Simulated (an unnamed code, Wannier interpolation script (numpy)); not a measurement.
# Mo: Hall response under strain, part 2 of 2

Aim: follow the Hall conductivities of Mo as the cell is strained.

unnamed code; PBE, plane waves, spinors with spin–orbit coupling; Wannier interpolation.

So far. Step 7 (Berry-phase sums): The model follows the run's bands within 1.5 eV of the Fermi energy to 18 meV r.m.s. and 65 meV at worst, inside the 50 and 400 meV that were set as limits. Step 7 (Berry-phase sums): On the meshes from coarse to fine the spin Hall component z:xy at 300 K reads -309, -306 and -308 (hbar/e) S/cm. The last step changes it by under 1 %, so at the Fermi energy the sum has settled for this model.

## 8. Self-consistent run, the unnamed code

Level of this step: PBE plane-wave DFT on spinors with spin-orbit coupling, PAW potentials (unnamed code).

The cell is changed (volume strain +0.060, counted from the unstrained cell), and the chain is run anew.

The cell differs from the one that the last finished run ended in (a 2.727 → 2.779 Å, b 2.727 → 2.779 Å, c 2.727 → 2.779 Å, α 111.1 → 109.5°, β 111.1 → 109.5°, γ 106.3 → 109.5°).

Contents of input.yaml:

```yaml
crystal:
  lattice:
    - [-1.60427411, 1.60427411, 1.60427411]
    - [1.60427411, -1.60427411, 1.60427411]
    - [1.60427411, 1.60427411, -1.60427411]
  atoms:
    - { symbol: Mo, position: [0.0, 0.0, 0.0] }
kpoints:
  mp_grid: { grid: [9, 9, 9] }
  band_path:
    path:
      - [0.0, 0.0, 0.0]
      - [0.5, -0.5, 0.5]
      - [0.0, 0.0, 0.5]
      - [0.0, 0.0, 0.0]
      - [0.25, 0.25, 0.25]
      - [0.5, -0.5, 0.5]
    npoints: 15
scf:
  occupations: { method: fermi_dirac, width: 0.05 }
  n_extra_bands: 14
  max_iter: 120
hamiltonian:
  xc: pbe
magnetization:
  noncollinear: true
  spin_orbit: true
output:
  write_bands: true
  eigenvalues: true
checkpoint:
  write: ck
```

The run is started by

```sh
dft run input.yaml --threads 2 --pin off --max-ram 5120MiB --backend cpu --events-out ev --progress --plain --runs-dir out
```

Numbers of over 12 decimals in the logs are rounded to 6 here.

Log:

```text
[...]
Crystal: 1 atoms, lattice volume = 16.516 Å³
Basis set: ecut = 420 eV, 321 PW (Γ)
Bands: 28, of which v1, the nominal top of the filled ones, is band 14 counted from 1 (13 counted from 0)
Symmetry: 48 space group operations + 48 with time reversal
[...]
k-points: 35 of 729
Projection manifold: j_resolved (fully-relativistic pseudo-atomic orbitals)
[...]
k-point 0: bands = [... 10 lower, 18.4771, 18.4771, 18.4771, 18.4771, 18.6172, 18.6172, 21.3576, 21.3576, ... 10 higher]
  k-point 1: bands = [... 10 lower, 18.2478, 18.2478, 18.4618, 18.4618, 19.0047, 19.0047, 21.0230, 21.0230, ... 10 higher]
  k-point 2: bands = [... 10 lower, 17.6442, 17.6442, 18.2675, 18.2675, 20.3271, 20.3271, 20.8125, 20.8125, ... 10 higher]
  k-point 34: bands = [... 10 lower, 14.9758, 14.9758, 22.7274, 22.7274, 22.8642, 22.8642, 23.2743, 23.2743, ... 10 higher]
[key lines of the parts left out:]
SCF converged after 7 iterations
Magnetization: |M| = 0.0000 μB,  M = (+0.0000, +0.0000, +0.0000) μB
Free energy (F): -4957.184263 eV
Fermi energy:    19.785781 eV
```

It took 3.5 s on 2 threads of Arm Neoverse V1, shared host; peak memory 0.3 GiB; 6.7 s of CPU time.

Read from the output:

- Fermi energy: 19.79 eV

The run, held to time reversal, converged; its Fermi energy lies at 19.79 eV on this program's zero.

## 9. The Wannier set

The Wannier step is made anew for this run.

Trial orbitals: Mo 5s, Mo 5p and Mo 4d (18 spinor functions). The windows are counted from the Fermi energy of the run before: outer to 38.4 eV above it, frozen to 3.0 eV.

input.yaml, the sections that differ from step 8:

```yaml
kpoints:
  mp_grid: { grid: [9, 9, 9] }
checkpoint:
  read: ck
output:
  wannier:
    kmesh: [6, 6, 6]
    projections:
      - { species: Mo, l: s, shell: 5 }
      - { species: Mo, l: p, shell: 5 }
      - { species: Mo, l: d, shell: 4 }
    seedname: w
    disentanglement: { window: [12.6, 58.15], frozen_window: [12.6, 22.79] }
# crystal, scf, hamiltonian, magnetization: as in step 8
```

Log:

```text
[...]
Crystal: 1 atoms, lattice volume = 16.516 Å³
Basis set: ecut = 420 eV, 321 PW (Γ)
Bands: 28, of which v1, the nominal top of the filled ones, is band 14 counted from 1 (13 counted from 0)
Symmetry: 48 space group operations + 48 with time reversal
[...]
k-points: 35 of 729
Projection manifold: j_resolved (fully-relativistic pseudo-atomic orbitals)
[...]
k-point 0: bands = [... 10 lower, 18.4771, 18.4771, 18.4771, 18.4771, 18.6172, 18.6172, 21.3576, 21.3576, ... 10 higher]
  k-point 1: bands = [... 10 lower, 18.2478, 18.2478, 18.4618, 18.4618, 19.0047, 19.0047, 21.0230, 21.0230, ... 10 higher]
  k-point 2: bands = [... 10 lower, 17.6442, 17.6442, 18.2675, 18.2675, 20.3271, 20.3271, 20.8125, 20.8125, ... 10 higher]
  k-point 34: bands = [... 10 lower, 14.9758, 14.9758, 22.7274, 22.7274, 22.8642, 22.8642, 23.2743, 23.2743, ... 10 higher]
[key lines of the parts left out:]
SCF converged after 2 iterations
Magnetization: |M| = 0.0000 μB,  M = (+0.0000, +0.0000, +0.0000) μB
Free energy (F): -4957.184263 eV
Fermi energy:    19.785782 eV
```

Elapsed: 12 s, on 2 threads; peak memory 0.66 GiB; 21 s of CPU time.

The run wrote the overlaps, projections and energies for the next step.

## 10. Berry-phase sums

The script again builds its own model from the overlaps and sums it.

Contents of berry.in:

```
seed = w
model = projections
fermi_energy = 19.78578
temperature = 300
threads = 2
electrons = 6
meshes = 36 36 36  72 72 72  108 108 108
reduce_mesh = true
outer_window = 12.6 57.90
frozen_window = 12.6 22.79
subspace_iterations = 15
spread_steps = 150
start = atomic
broadening = 0.1
bands_file = bands.tsv
path = 0 0 0  0.5 -0.5 0.5  -0 0 0.5  0 0 0  0.25 0.25 0.25  0.5 -0.5 0.5
check_window = 1.5
```

The run is started by

```sh
python berry.py berry.in
```

Log:

```text
Wannier interpolation of Berry-phase quantities

 bands 46, functions 18, k-points 216 (6 6 6), neighbours 12
 states in the outer window: 30 to 36; frozen: 4 to 12
 subspace: Omega_I = 16.8728 A^2 after 15 iterations; least singular value of the projections 3.36e-02; spread descent 27 steps; share on the trial orbitals 0.9901
 total spread 27.3429 A^2
   n      centre (A)                     spread (A^2)
   1    0.0000    0.0000    0.0000     1.9573
   2    0.0000    0.0000    0.0000     1.9573
   3    0.0000    0.0000    0.0000     2.3011
   4    0.0000    0.0000    0.0000     2.3011
   5    0.0000    0.0000    0.0000     2.3012
   6    0.0000    0.0000    0.0000     2.3012
[...]
sums are averaged over 96 operations of the point group (48 with time reversal)
 Fermi level of the model for 6 electrons at 300 K: 19.7962 eV (+10 meV from the typed one)

 bands on the path within 1.5 eV of the Fermi level: miss against the run's own, r.m.s. 6.7 meV, largest 24 meV (464 levels)
 model ready after 10 s

 anomalous Hall conductivity at the Fermi level (S/cm)
   mesh            T = 0: yz          zx          xy    |  T: yz          zx          xy       seconds   points summed
   36   36   36          0.0         0.0         0.0  |         0.0         0.0         0.0      15.0     46656
   72   72   72          0.0         0.0         0.0  |         0.0         0.0         0.0       5.1     15552
  108  108  108          0.0         0.0         0.0  |         0.0         0.0         0.0      13.4     42120
 mesh 36 36 36: spin Hall z:xy x:yz y:zx    -274.0    -274.0    -274.0; orbital    4842.3    4842.3    4842.3; Nernst   0.000   0.000   0.000
 mesh 72 72 72: spin Hall z:xy x:yz y:zx    -273.9    -273.9    -273.9; orbital    4842.0    4842.0    4842.0; Nernst   0.000   0.000   0.000
 mesh 108 108 108: spin Hall z:xy x:yz y:zx    -272.7    -272.7    -272.7; orbital    4843.6    4843.6    4843.6; Nernst   0.000   0.000   0.000
 largest part removed by the averaging on the shifted mesh 36 36 36 (noise of model and mesh): ahc 0, shc 7, ohc 82

 at the Fermi level, T = 300 K: states below 5.999, density of states 0.607 /eV a cell
[...]
plasma energies xx yy zz (eV):    8.014    8.014    8.014
[...]
spin Hall conductivity ((hbar/e) S/cm); rows current, columns field
   x         0.0        0.0        0.0
             0.0        0.0     -272.7
             0.0      272.7        0.0
   y         0.0        0.0      272.7
             0.0        0.0        0.0
          -272.7        0.0        0.0
   z         0.0     -272.7        0.0
           272.7        0.0        0.0
             0.0        0.0        0.0
 orbital (atom-centred) Hall conductivity ((hbar/e) S/cm); rows current, columns field
   x         0.0        0.0        0.0
             0.0        0.0     4843.6
             0.0    -4843.6        0.0
   y         0.0        0.0    -4843.6
             0.0        0.0        0.0
          4843.6        0.0        0.0
   z         0.0     4843.6        0.0
         -4843.6        0.0        0.0
             0.0        0.0        0.0
[...]
done after 44 s
```

Run time: 44 s. Hardware: 2 threads; peak memory 0.45 GiB.

The model follows the run's bands within 1.5 eV of the Fermi energy to 6.7 meV r.m.s. and 24 meV at worst, inside the 50 and 400 meV that were set as limits.

On the meshes from coarse to fine the spin Hall component z:xy at 300 K reads -274, -274 and -273 (hbar/e) S/cm. The last step changes it by under 1 %, so at the Fermi energy the sum has settled for this model.

## 11. Side by side

```
                 run  spin Hall conductivity ((hbar/e) S/cm)  miss along the path near the Fermi energy, r.m.s. (eV)  core-minutes
          unstrained                                    -265                                                 0.00815           2.3
 axial strain +0.040                                    -308                                                  0.0176           2.5
volume strain +0.060                                    -273                                                 0.00667           2.0
```

The runs together, line z:xy. Table of spin Hall conductivity, z:xy by shift of the Fermi energy, zero at the neutral filling; values in (hbar/e) S/cm:

```
shift of the Fermi energy (eV)  unstrained  axial strain +0.040  volume strain +0.060
                         -1.50        -289                 -179                  -163
                         -1.40        -341                 -174                  -254
                         -1.35        -325                 -187                  -326
                         -1.25        -350                 -229                  -338
                         -1.20        -380                 -271                  -335
                         -1.10        -419                 -400                  -380
                         -1.00        -406                 -455                  -427
                         -0.95        -395                 -427                  -429
                         -0.85        -374                 -373                  -407
                         -0.75        -358                 -348                  -385
                         -0.70        -351                 -340                  -375
                         -0.60        -337                 -323                  -359
                         -0.55        -329                 -314                  -352
                         -0.45        -310                 -305                  -334
                         -0.35        -294                 -311                  -312
                         -0.30        -288                 -314                  -304
                         -0.20        -279                 -316                  -291
                         -0.10        -271                 -314                  -281
                         -0.05        -269                 -311                  -277
                          0.00        -265                 -308                  -273
                          0.05        -263                 -304                  -269
                          0.10        -260                 -299                  -265
                          0.20        -253                 -284                  -257
                          0.30        -242                 -271                  -244
                          0.35        -237                 -265                  -239
                          0.45        -230                 -253                  -229
                          0.55        -224                 -241                  -220
                          0.60        -221                 -234                  -218
                          0.70        -215                 -216                  -210
                          0.75        -214                 -202                  -208
                          0.85        -206                 -171                  -197
                          0.95        -198                 -143                  -189
                          1.00        -193                 -123                  -177
                          1.10        -181                -92.1                  -177
                          1.20        -185                -70.2                  -144
                          1.25        -163                -28.3                 -87.1
                          1.35       -25.9                 79.2                   141
                          1.40        85.9                  145                   198
                          1.50         176                  260                   167
```

The three components z:xy, x:yz and y:zx, in (ħ/e) S/cm:

```
                 run  z:xy  x:yz  y:zx
          unstrained  -265  -265  -265
 axial strain +0.040  -308  -274  -308
volume strain +0.060  -273  -273  -273
```

## 12. What came out

| Quantity | Value |
| --- | --- |
| spin Hall conductivity z:xy, unstrained | -265 (hbar/e) S/cm |
| spin Hall conductivity z:xy, axial strain +0.040 | -308 (hbar/e) S/cm |
| spin Hall conductivity z:xy, volume strain +0.060 | -273 (hbar/e) S/cm |

The component that moves most, z:xy, spans -308 to -265 (ħ/e) S/cm over the 3 runs whose values stand. The key l_leaves_out is set in some of the runs alone, so the orbital Hall values in their logs rest on different operators. Some of the Wannier steps also ran the program's own minimisation, which adds to their cost and isn't used in the sums. Axial strain changes the main axis by the stated share at fixed volume. Only the intrinsic part is computed; wherever there are carriers, scattering adds side-jump and skew parts of either sign.

[Logs and program files are shortened in this print: banners, set-up blocks, solver, clock and traceback lines can be left out without a mark of their own.]

[Logs are printed without paths, hosts, clocks, repeated set-up lines and the standing remarks that a program may print on its own settings, such as how far it seeks lower states.]

[Hosts, paths, dates, database ids (printed as entryN), source tags and the programs' standing remarks are cut or masked in the printed files.]

[Where a cell is said to come from a database of computed structures, the database is the Materials Project.]

[Lattice constants of own cells that a recipe calls measured were typed without a cited source.]
